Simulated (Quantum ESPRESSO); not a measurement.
# BN (P6_3/mmc): potentials for phonons

Wanted: the same phonon run on BN (P6_3/mmc) at several levels.

Method: DFT LDA, scalar-relativistic, plane waves, PseudoDojo norm-conserving pseudopotentials, in Quantum ESPRESSO 7.5.

This is a report of a sequence of runs, with most program output left out.

The database entry behind the starting cell differs from later determinations by our own check (about 0.3 % short, minor phase), so it need not match the best structure at ambient conditions.

## 1. The starting structure

The structure is hexagonal, space group P6_3/mmc (No. 194). The conventional cell has a = 2.498 Å, b = 2.498 Å, c = 6.636 Å, α = 90.00°, β = 90.00°, γ = 120.00°. Nearest to B lie 3 N at 1.44 Å. Nearest to N lie 3 B at 1.44 Å. Farther neighbours and most contacts between anions are not listed.

## 2. A probe with smearing

A cheap run with smearing and empty bands tells whether the crystal has a gap, which decides between fixed occupations and smearing later on.

Contents of probe.in:

```
&control
   calculation = 'scf'
   prefix = 'x'
   outdir = './tmp'
   pseudo_dir = './pseudo'
   tprnfor = .true.
   tstress = .true.
   verbosity = 'high'
/
&system
   ibrav = 4
   celldm(1) = 4.72098939
   celldm(3) = 2.65614993
   nat = 4
   ntyp = 2
   ecutwfc = 72.0
   occupations = 'smearing'
   smearing = 'gaussian'
   degauss = 0.01
/
&electrons
   conv_thr = 1.0d-07
   mixing_beta = 0.7
   electron_maxstep = 100
/
ATOMIC_SPECIES
 B      10.8100  B.upf
 N      14.0070  N.upf
ATOMIC_POSITIONS crystal
 B      0.333333333   0.666666667   0.250000000
 B      0.666666667   0.333333333   0.750000000
 N      0.333333333   0.666666667   0.750000000
 N      0.666666667   0.333333333   0.250000000
K_POINTS automatic
 9 9 4 0 0 0
```

On the command line:

```console
> OMP_NUM_THREADS=1 mpirun -n 4 pw.x -nk 4 -in probe.in > probe.out
```

Run time: 4.6 s. Hardware: 4 MPI ranks of Arm Neoverse V2, shared host.

Read from the output:

```yaml
volume_per_atom: 8.967 Å³
pressure: -3.553 GPa
gap_on_the_k_mesh: 4.258 eV
```

A gap of 4.3 eV opens on this mesh, so the crystal is taken as an insulator; the start stands at -3.6 GPa.

## 3. Relaxing the cell and atoms

The harmonic expansion starts where the forces on the atoms vanish, and stress shifts the frequencies, so cell and atoms are relaxed with tight thresholds.

Contents of relax.in:

```
&control
   calculation = 'vc-relax'
   prefix = 'x'
   outdir = './tmp'
   pseudo_dir = './pseudo'
   tprnfor = .true.
   tstress = .true.
   forc_conv_thr = 2.0d-05
   etot_conv_thr = 1.0d-07
   nstep = 40
/
&system
   ibrav = 4
   celldm(1) = 4.72098939
   celldm(3) = 2.65614993
   nat = 4
   ntyp = 2
   ecutwfc = 72.0
   occupations = 'fixed'
   nbnd = 10
/
&electrons
   conv_thr = 1.0d-11
   mixing_beta = 0.7
   electron_maxstep = 100
/
&ions
/
&cell
   press_conv_thr = 0.2
/
ATOMIC_SPECIES
 B      10.8100  B.upf
 N      14.0070  N.upf
ATOMIC_POSITIONS crystal
 B      0.333333333   0.666666667   0.250000000
 B      0.666666667   0.333333333   0.750000000
 N      0.333333333   0.666666667   0.750000000
 N      0.666666667   0.333333333   0.250000000
K_POINTS automatic
 9 9 4 0 0 0
```

On the command line:

```console
> OMP_NUM_THREADS=1 mpirun -n 4 pw.x -nk 4 -in relax.in > relax.out
```

Run time: 35 s. Hardware: 4 MPI ranks; 2.3 min of CPU time.

The steps of the relaxation:

| step | energy less that of the first step (eV) | largest force (eV/Å) | pressure (GPa) | volume (Å³) |
| --- | --- | --- | --- | --- |
| 1 | 0.0000 | 0.0000 | -3.58 | 35.87 |
| 2 | -0.0014 | 0.0000 | 2.57 | 35.21 |
| 3 | -0.0054 | 0.0000 | -0.31 | 35.44 |
| 4 | -0.0059 | 0.0000 | -0.43 | 35.38 |
| 5 | -0.0064 | 0.0000 | -0.46 | 35.31 |
| 6 | -0.0070 | 0.0000 | -0.43 | 35.19 |
| 7 | -0.0079 | 0.0000 | -0.35 | 35.01 |
| 8 | -0.0088 | 0.0000 | -0.21 | 34.73 |
| 9 | -0.0092 | 0.0000 | 0.00 | 34.37 |
| 10 | -0.0092 | 0.0000 | 0.00 | 34.39 |
| 11 | -0.0092 | 0.0000 | 0.00 | 34.39 |
| 12 | -0.0044 | 0.0000 | -0.24 | 34.39 |

| conventional cell, symmetrised | before | after | change |
| --- | --- | --- | --- |
| a (Å) | 2.498 | 2.488 | -0.4 % |
| b (Å) | 2.498 | 2.488 | -0.4 % |
| c (Å) | 6.636 | 6.415 | -3.3 % |
| volume (Å³/atom) | 8.97 | 8.60 | -4.1 % |

Final coordinates:

```xyz
4
Lattice="2.4879 0.0000 0.0000 -1.2440 2.1546 0.0000 0.0000 0.0000 6.4154" Properties=species:S:1:pos:R:3 pbc="T T T"
B     0.0000    1.4364    1.6038
B     1.2440    0.7182    4.8115
N     0.0000    1.4364    4.8115
N     1.2440    0.7182    1.6038
```

The last row of the table of steps is pw.x's closing run on a basis chosen anew for the final cell, so its energy can jump.

Numbers from this step:

```
volume per atom   : 8.597 Å³
pressure          : -0.236 GPa
gap on the k-mesh : 4.244 eV
```

The volume changes by -4.1 % from the cell with which this run began.

## 4. Relaxation

A variable-cell run keeps the plane waves of its start, so its end shows a stress on a fresh basis; a second run from that cell removes it.

relax.in, as its differences from that of step 3:

```diff
@@ -13,4 +13,4 @@
    ibrav = 4
-   celldm(1) = 4.72098939
-   celldm(3) = 2.65614993
+   celldm(1) = 4.70148655
+   celldm(3) = 2.57860268
    nat = 4
```

It took 24 s on 4 MPI ranks; 97 s of CPU time.

The steps of the relaxation:

| step | energy less that of the first step (eV) | largest force (eV/Å) | pressure (GPa) | volume (Å³) |
| --- | --- | --- | --- | --- |
| 1 | 0.0000 | 0.0000 | -0.24 | 34.39 |
| 2 | 0.0000 | 0.0000 | 0.01 | 34.35 |
| 3 | -0.0001 | 0.0000 | 0.08 | 34.29 |
| 4 | -0.0002 | 0.0000 | 0.07 | 34.23 |
| 5 | -0.0003 | 0.0000 | 0.03 | 34.15 |
| 6 | -0.0003 | 0.0000 | 0.00 | 34.12 |
| 7 | -0.0003 | 0.0000 | 0.00 | 34.12 |
| 8 | 0.0008 | 0.0000 | -0.05 | 34.12 |

| conventional cell, symmetrised | before | after | change |
| --- | --- | --- | --- |
| a (Å) | 2.488 | 2.488 | -0.0 % |
| b (Å) | 2.488 | 2.488 | -0.0 % |
| c (Å) | 6.415 | 6.367 | -0.8 % |
| volume (Å³/atom) | 8.60 | 8.53 | -0.8 % |

The relaxed structure:

```
B N
1.0
     2.48765    0.00000    0.00000
    -1.24382    2.15437    0.00000
     0.00000    0.00000    6.36668
B N
2 2
Cartesian
  0.0000 1.4362 1.5917
  1.2438 0.7181 4.7750
  0.0000 1.4362 4.7750
  1.2438 0.7181 1.5917
```

Read from the output:

```
volume per atom   : 8.530 Å³
pressure          : -0.05233 GPa
gap on the k-mesh : 4.239 eV
```

The volume changes by -0.8 % from the cell with which this run began.

## 5. Self-consistent run for the response

The response is built on this ground state, so it is converged far tighter than an energy would need. With a gap, occupations are fixed, which also allows the response to an electric field.

Contents of scf.in:

```
&control
   calculation = 'scf'
   prefix = 'x'
   outdir = './tmp'
   pseudo_dir = './pseudo'
   tprnfor = .true.
   tstress = .true.
/
&system
   ibrav = 4
   celldm(1) = 4.70097169
   celldm(3) = 2.55931677
   nat = 4
   ntyp = 2
   ecutwfc = 72.0
   occupations = 'fixed'
   nbnd = 10
/
&electrons
   conv_thr = 1.0d-12
   mixing_beta = 0.7
   electron_maxstep = 100
/
ATOMIC_SPECIES
 B      10.8100  B.upf
 N      14.0070  N.upf
ATOMIC_POSITIONS crystal
 B      0.333333333   0.666666667   0.250000000
 B      0.666666667   0.333333333   0.750000000
 N      0.333333333   0.666666667   0.750000000
 N      0.666666667   0.333333333   0.250000000
K_POINTS automatic
 9 9 4 0 0 0
```

On the command line:

```console
> OMP_NUM_THREADS=1 mpirun -n 4 pw.x -nk 4 -in scf.in > scf.out
```

Elapsed: 6.7 s, on 4 MPI ranks; 26 s of CPU time.

The cell stands at -0.052 GPa, close enough for phonons.

## 6. Linear response at Γ

At q = 0 one unit cell holds all displacements; symmetry groups them into irreducible representations that are solved one by one. The response to a field gives ε∞ and the Born charges, which polar modes need.

Contents of ph.in:

```
phonons
&inputph
   prefix = 'x'
   outdir = './tmp'
   fildyn = 'g.dyn'
   tr2_ph = 1.0d-18
   epsil = .true.
/
0.000000000000 0.000000000000 0.000000000000
```

On the command line:

```console
> OMP_NUM_THREADS=1 mpirun -n 4 ph.x -nk 4 -in ph.in > ph.out
```

Wall time 83 s (4 MPI ranks).

Numbers from this step:

```yaml
miss_of_the_charge_sum_rule: 4.80e-4 e
largest_acoustic_frequency_at_the_zone_centre_before_the_sum_rule: -2.19 cm⁻¹
highest_optical_zone_centre_mode_no_lo_to_term: 1388 cm⁻¹
lowest_optical_zone_centre_mode: 55.14 cm⁻¹
mean_high_frequency_dielectric_constant: 4.251
largest_born_charge_in_size_third_of_the_trace: 2.087 e
```

Born charge (rows field, columns displacement), before the sum rule (e), principal values of the symmetric part by kind of site:

| atom | atoms with these values | low | middle | high | mean |
| --- | --- | --- | --- | --- | --- |
| B1 | 2 | 0.86 | 2.70 | 2.70 | 2.09 |
| N3 | 2 | -2.70 | -2.70 | -0.86 | -2.09 |

In full for N3:

```
-2.70  0.00  0.00
 0.00 -2.70  0.00
 0.00  0.00 -0.86
```

High-frequency dielectric tensor:

```
4.90 0.00 0.00
0.00 4.90 0.00
0.00 0.00 2.94
```

The acoustic modes at Γ come out as far as 2.2 cm⁻¹ from zero, where they should vanish, a small numerical error; the Born charges miss their sum rule by 4.8e-4 e, which is good.

## 7. Zone-centre analysis

A rigid shift of the crystal must cost nothing, but grids and finite bases break this; the acoustic sum rule is imposed before the matrix is diagonalised again. With Born charges the intensities follow, and the static dielectric tensor.

Contents of dynmat.in:

```
&input
   fildyn = 'g.dyn'
   asr = 'crystal'
   fileig = 'dynmat.eig'
   lperm = .true.
/
```

On the command line:

```console
> dynmat.x -in dynmat.in > dynmat.out
```

Elapsed: 0.47 s, on 1 thread.

Numbers from this step:

```yaml
mean_static_dielectric_constant: 5.651
```

Unit eigenvectors of the mass-weighted matrix after the sum rule; no LO-TO term. The modes at Γ (shares of kinetic energy by element, %):

| mode | frequency (cm⁻¹) | B % | N % |
| --- | --- | --- | --- |
| 1 | 0.0 | 44 | 56 |
| 2 | 0.0 | 44 | 56 |
| 3 | 0.0 | 44 | 56 |
| 4 | 55.1 | 44 | 56 |
| 5 | 55.1 | 44 | 56 |
| 6 | 128.4 | 44 | 56 |
| 7 | 749.5 | 56 | 44 |
| 8 | 816.4 | 56 | 44 |
| 9 | 1388.0 | 56 | 44 |
| 10 | 1388.0 | 56 | 44 |
| 11 | 1388.1 | 56 | 44 |
| 12 | 1388.1 | 56 | 44 |

Displacements in mode 5 (55.1 cm⁻¹), the largest set to 1:
```
B1   0.79 -1.00  0.00
B2  -0.79  1.00  0.00
N3  -0.79  1.00  0.00
N4   0.79 -1.00  0.00
```

Displacements in mode 11 (1388.1 cm⁻¹), the largest set to 1:
```
B1  -0.01  1.00  0.00
B2   0.01 -1.00  0.00
N3  -0.01  0.77  0.00
N4   0.01 -0.77  0.00
```

Degenerate modes summed, no LO-TO term. Lines of the infrared spectrum (strongest = 100):

| position (cm⁻¹) | lines merged | IR intensity, relative |
| --- | --- | --- |
| 55 | 2 | 0.0 |
| 128 | 1 | 0.0 |
| 750 | 1 | 5.1 |
| 816 | 1 | 0.0 |
| 1388 | 4 | 100 |

Static dielectric tensor (ions relaxed, fixed cell):

```
6.69 0.00 0.00
0.00 6.69 0.00
0.00 0.00 3.57
```

The rule moves no optical mode by more than 0.1 cm⁻¹.

## 8. The LO-TO splitting (1 0 0)

A longitudinal polar mode sets up a macroscopic field that stiffens it; the term hangs on the direction from which q goes to zero.

Contents of dynmat.in:

```
&input
   fildyn = 'g.dyn'
   asr = 'crystal'
   fileig = 'dynmat.eig'
   q(1) = 1.0
   q(2) = 0.0
   q(3) = 0.0
/
```

On the command line:

```console
> dynmat.x -in dynmat.in > dynmat.out
```

Run time: 0.47 s. Hardware: 1 thread.

Read from the output:

```
highest mode moved by the LO-TO term : 1621 cm⁻¹
```

Zone-centre frequencies as printed; negative means imaginary. Modes:

| mode | frequency (cm⁻¹) |
| --- | --- |
| 1 | 0 |
| 2 | 0 |
| 3 | 0 |
| 4 | 55.14 |
| 5 | 55.14 |
| 6 | 128.4 |
| 7 | 749.5 |
| 8 | 816.4 |
| 9 | 1388 |
| 10 | 1388 |
| 11 | 1388 |
| 12 | 1621 |

The field moves one mode, from 1388 to 1621 cm⁻¹; the others stay.

## 9. Modes along a direction of q (0 0 1)

Contents of dynmat.in:

```
&input
   fildyn = 'g.dyn'
   asr = 'crystal'
   fileig = 'dynmat.eig'
   q(1) = 0.0
   q(2) = 0.0
   q(3) = 1.0
/
```

On the command line:

```console
> dynmat.x -in dynmat.in > dynmat.out
```

Wall time 0.47 s (1 thread).

Numbers from this step:

```yaml
highest_mode_moved_by_the_lo_to_term: 825.5 cm⁻¹
```

Zone-centre frequencies as printed; negative means imaginary. Modes:

| mode | frequency (cm⁻¹) |
| --- | --- |
| 1 | 0 |
| 2 | 0 |
| 3 | 0 |
| 4 | 55.14 |
| 5 | 55.14 |
| 6 | 128.4 |
| 7 | 816.4 |
| 8 | 825.5 |
| 9 | 1388 |
| 10 | 1388 |
| 11 | 1388 |
| 12 | 1388 |

The field moves one mode, from 750 to 826 cm⁻¹; the others stay.

## 10. Modes along a direction of q (1 1 1)

Contents of dynmat.in:

```
&input
   fildyn = 'g.dyn'
   asr = 'crystal'
   fileig = 'dynmat.eig'
   q(1) = 1.0
   q(2) = 1.0
   q(3) = 1.0
/
```

On the command line:

```console
> dynmat.x -in dynmat.in > dynmat.out
```

The job ended after 0.47 s (1 thread).

This step gave:

```
highest mode moved by the LO-TO term : 1573 cm⁻¹
```

Zone-centre frequencies as printed; negative means imaginary. Modes:

| mode | frequency (cm⁻¹) |
| --- | --- |
| 1 | 0 |
| 2 | 0 |
| 3 | 0 |
| 4 | 55.14 |
| 5 | 55.14 |
| 6 | 128.4 |
| 7 | 762.5 |
| 8 | 816.4 |
| 9 | 1388 |
| 10 | 1388 |
| 11 | 1388 |
| 12 | 1573 |

The field moves 2 modes; the highest of them now lies at 1573 cm⁻¹, where the highest that moved away lay at 1388.

## 11. Relaxing the cell and atoms, LDA, GBRV ultrasoft

The potential files change with the level, under the same file names as before.

This step: DFT LDA, scalar-relativistic, plane waves, GBRV ultrasoft pseudopotentials (Quantum ESPRESSO 7.5).

relax.in, as its differences from that of step 4:

```diff
@@ -13,7 +13,8 @@
    ibrav = 4
-   celldm(1) = 4.70148655
-   celldm(3) = 2.57860268
+   celldm(1) = 4.70097169
+   celldm(3) = 2.55931677
    nat = 4
    ntyp = 2
-   ecutwfc = 72.0
+   ecutwfc = 45.0
+   ecutrho = 270.0
    occupations = 'fixed'
```

On the command line:

```console
> OMP_NUM_THREADS=1 mpirun -n 4 pw.x -nk 4 -in relax.in > relax.out
```

The job ended after 21 s (4 MPI ranks; 82 s of CPU time).

Step by step:

| step | energy less that of the first step (eV) | largest force (eV/Å) | pressure (GPa) | volume (Å³) |
| --- | --- | --- | --- | --- |
| 1 | 0.0000 | 0.0000 | 1.57 | 34.12 |
| 2 | -0.0002 | 0.0000 | -1.15 | 34.39 |
| 3 | -0.0009 | 0.0000 | 0.11 | 34.30 |
| 4 | -0.0011 | 0.0000 | 0.20 | 34.32 |
| 5 | -0.0012 | 0.0000 | 0.24 | 34.37 |
| 6 | -0.0014 | 0.0000 | 0.23 | 34.44 |
| 7 | -0.0016 | 0.0000 | 0.18 | 34.56 |
| 8 | -0.0018 | 0.0000 | 0.09 | 34.73 |
| 9 | -0.0018 | 0.0000 | 0.01 | 34.85 |
| 10 | -0.0018 | 0.0000 | 0.00 | 34.86 |
| 11 | -0.0022 | 0.0000 | -0.02 | 34.86 |

| conventional cell, symmetrised | before | after | change |
| --- | --- | --- | --- |
| a (Å) | 2.488 | 2.492 | +0.2 % |
| b (Å) | 2.488 | 2.492 | +0.2 % |
| c (Å) | 6.367 | 6.481 | +1.8 % |
| volume (Å³/atom) | 8.53 | 8.71 | +2.2 % |

The relaxed structure:

```
B N
1.0
     2.49201    0.00000    0.00000
    -1.24601    2.15815    0.00000
     0.00000    0.00000    6.48121
B N
2 2
Cartesian
  0.0000 1.4388 1.6203
  1.2460 0.7194 4.8609
  0.0000 1.4388 4.8609
  1.2460 0.7194 1.6203
```

This step gave:

```
volume per atom   : 8.714 Å³
pressure          : -0.02 GPa
gap on the k-mesh : 4.212 eV
```

The volume changes by +2.2 % from the cell with which this run began.

## 12. Ground state, LDA, GBRV ultrasoft

scf.in, as its differences from that of step 5:

```diff
@@ -10,7 +10,8 @@
    ibrav = 4
-   celldm(1) = 4.70097169
-   celldm(3) = 2.55931677
+   celldm(1) = 4.70922142
+   celldm(3) = 2.60079499
    nat = 4
    ntyp = 2
-   ecutwfc = 72.0
+   ecutwfc = 45.0
+   ecutrho = 270.0
    occupations = 'fixed'
```

On the command line:

```console
> OMP_NUM_THREADS=1 mpirun -n 4 pw.x -nk 4 -in scf.in > scf.out
```

Elapsed: 3.5 s, on 4 MPI ranks.

## 13. Zone-centre response, LDA, GBRV ultrasoft

It starts from a fresh copy of the ground state of step 12.

ph.in is that of step 6.

On the command line:

```console
> OMP_NUM_THREADS=1 mpirun -n 4 ph.x -nk 4 -in ph.in > ph.out
```

Run time: 53 s. Hardware: 4 MPI ranks.

Read from the output:

```yaml
miss_of_the_charge_sum_rule: 0.005740 e
largest_acoustic_frequency_at_the_zone_centre_before_the_sum_rule: -12.61 cm⁻¹
highest_optical_zone_centre_mode_no_lo_to_term: 1385 cm⁻¹
lowest_optical_zone_centre_mode: 49.9 cm⁻¹
mean_high_frequency_dielectric_constant: 4.225
largest_born_charge_in_size_third_of_the_trace: 2.079 e
```

Born charge (rows field, columns displacement), before the sum rule (e), principal values of the symmetric part by kind of site:

| atom | atoms with these values | low | middle | high | mean |
| --- | --- | --- | --- | --- | --- |
| B1 | 2 | 0.81 | 2.71 | 2.71 | 2.08 |
| N3 | 2 | -2.71 | -2.71 | -0.82 | -2.08 |

In full for B1:

```
2.71 0.00 0.00
0.00 2.71 0.00
0.00 0.00 0.81
```

The acoustic modes at Γ come out as far as 12.6 cm⁻¹ from zero, where they should vanish, a sizeable error of basis and grid; the Born charges miss their sum rule by 0.0057 e, which is good.

## 14. Zone-centre analysis, LDA, GBRV ultrasoft

Contents of dynmat.in:

```
&input
   fildyn = 'g.dyn'
   asr = 'crystal'
   fileig = 'dynmat.eig'
   lperm = .true.
/
```

On the command line:

```console
> dynmat.x -in dynmat.in > dynmat.out
```

The job ended after 0.47 s (1 thread).

Numbers from this step:

- mean static dielectric constant: 5.587

Unit eigenvectors of the mass-weighted matrix after the sum rule; no LO-TO term. The modes at Γ (shares of kinetic energy by element, %):

| mode | frequency (cm⁻¹) | B % | N % |
| --- | --- | --- | --- |
| 1 | 0.0 | 44 | 56 |
| 2 | 0.0 | 44 | 56 |
| 3 | 0.0 | 44 | 56 |
| 4 | 49.9 | 44 | 56 |
| 5 | 49.9 | 44 | 56 |
| 6 | 114.1 | 44 | 56 |
| 7 | 749.4 | 56 | 44 |
| 8 | 809.8 | 56 | 44 |
| 9 | 1385.2 | 56 | 44 |
| 10 | 1385.2 | 56 | 44 |
| 11 | 1385.2 | 56 | 44 |
| 12 | 1385.2 | 56 | 44 |

With LDA and GBRV ultrasoft the highest optical mode lies at 1385 cm⁻¹, -0.2 % from the first level, in a cell 2.2 % larger.

## 15. Modes along a direction of q (0 0 1)

Contents of dynmat.in:

```
&input
   fildyn = 'g.dyn'
   asr = 'crystal'
   fileig = 'dynmat.eig'
   q(1) = 0.0
   q(2) = 0.0
   q(3) = 1.0
/
```

On the command line:

```console
> dynmat.x -in dynmat.in > dynmat.out
```

The job ended after 0.47 s (1 thread).

This step gave:

| Item | Value |
| --- | --- |
| highest mode moved by the LO-TO term | 818.0 cm⁻¹ |

Zone-centre frequencies as printed; negative means imaginary. Modes:

| mode | frequency (cm⁻¹) |
| --- | --- |
| 1 | 0 |
| 2 | 0 |
| 3 | 0 |
| 4 | 49.9 |
| 5 | 49.9 |
| 6 | 114.1 |
| 7 | 809.8 |
| 8 | 818 |
| 9 | 1385 |
| 10 | 1385 |
| 11 | 1385 |
| 12 | 1385 |

The field moves one mode, from 749 to 818 cm⁻¹; the others stay.

## 16. The ladder

Crystal sum rule. Levels:

| functional | potentials | ecutwfc (Ry) | k mesh | volume (Å³/atom) | pressure (GPa) | gap (eV) | optical mode 1 (cm⁻¹) | optical mode 2 (cm⁻¹) | optical mode 3 (cm⁻¹) | optical mode 4 (cm⁻¹) | optical mode 5 (cm⁻¹) | optical mode 6 (cm⁻¹) | optical mode 7 (cm⁻¹) | optical mode 8 (cm⁻¹) | optical mode 9 (cm⁻¹) | mean ε∞ | CPU time (s) |
| --- | --- | --- | --- | --- | --- | --- | --- | --- | --- | --- | --- | --- | --- | --- | --- | --- | --- |
| LDA | PseudoDojo norm-conserving | 72 | 9x9x4 | 8.53 | -0.05 | 4.239 | 55.14 | 55.14 | 128.4 | 749.5 | 816.4 | 1388 | 1388 | 1388 | 1388 | 4.251 | 356.8 |
| LDA | GBRV ultrasoft | 45 | 9x9x4 | 8.714 | -0.02 | 4.212 | 49.9 | 49.9 | 114.1 | 749.4 | 809.8 | 1385 | 1385 | 1385 | 1385 | 4.225 | 227.1 |

## 17. Results

- space group after relaxation: P6_3/mmc
- volume per atom: 8.53 Å³
- gap on the k-mesh: 4.24 eV
- highest optical zone-centre mode (no LO-TO term): 1388 cm⁻¹
- lowest optical zone-centre mode: 55.1 cm⁻¹
- highest mode moved by the LO-TO term: 1621 cm⁻¹
- mean high-frequency dielectric constant: 4.25
- largest Born charge in size (third of the trace): 2.09 e
- mean static dielectric constant: 5.65
- imaginary optical modes at the zone centre, first level (no q mesh in this session): none
- highest listed optical mode, LDA with PseudoDojo NC: 1388 cm⁻¹
- highest listed optical mode, LDA with GBRV ultrasoft: 1385 cm⁻¹

Counted from their means, the levels span 2.1 % in volume and 0.2 % in the highest listed mode, with one functional throughout. Left out of this account: PBE with PseudoDojo NC, since it is gradient-corrected and no frozen-mode check or second program bears its response out. What is said of the levels holds for those shown. At the LDA level the optical modes of BN (P6_3/mmc) at the zone centre (no LO-TO term) run from 55 to 1388 cm⁻¹. Along the directions run, the highest mode that the macroscopic field moves lies at 1621 cm⁻¹. Lattice motion raises the mean dielectric constant from 4.251 to 5.651. Of the 9 optical modes, 4 are Raman active alone, 2 are silent and 3 are infrared active alone; inversion symmetry keeps the two sets apart. These are harmonic frequencies at zero temperature: anharmonic shifts and linewidths and thermal expansion are left out. The relaxation ran at 72 Ry, under the 84 Ry recommended for these files; the stress of so short a basis can leave the cell about one per cent too small. The LDA runs differ in the fit of the correlation energy, Perdew-Zunger in some and Perdew-Wang in others.

[Host names and launcher messages were left out of these logs when they were recorded.]

[Logs are printed without paths, hosts, clocks, repeated set-up lines and the standing remarks that a program may print on its own settings, such as how far it seeks lower states.]

[Hosts, paths, dates, database ids (printed as entryN), source tags and the programs' standing remarks are cut or masked in the printed files.]
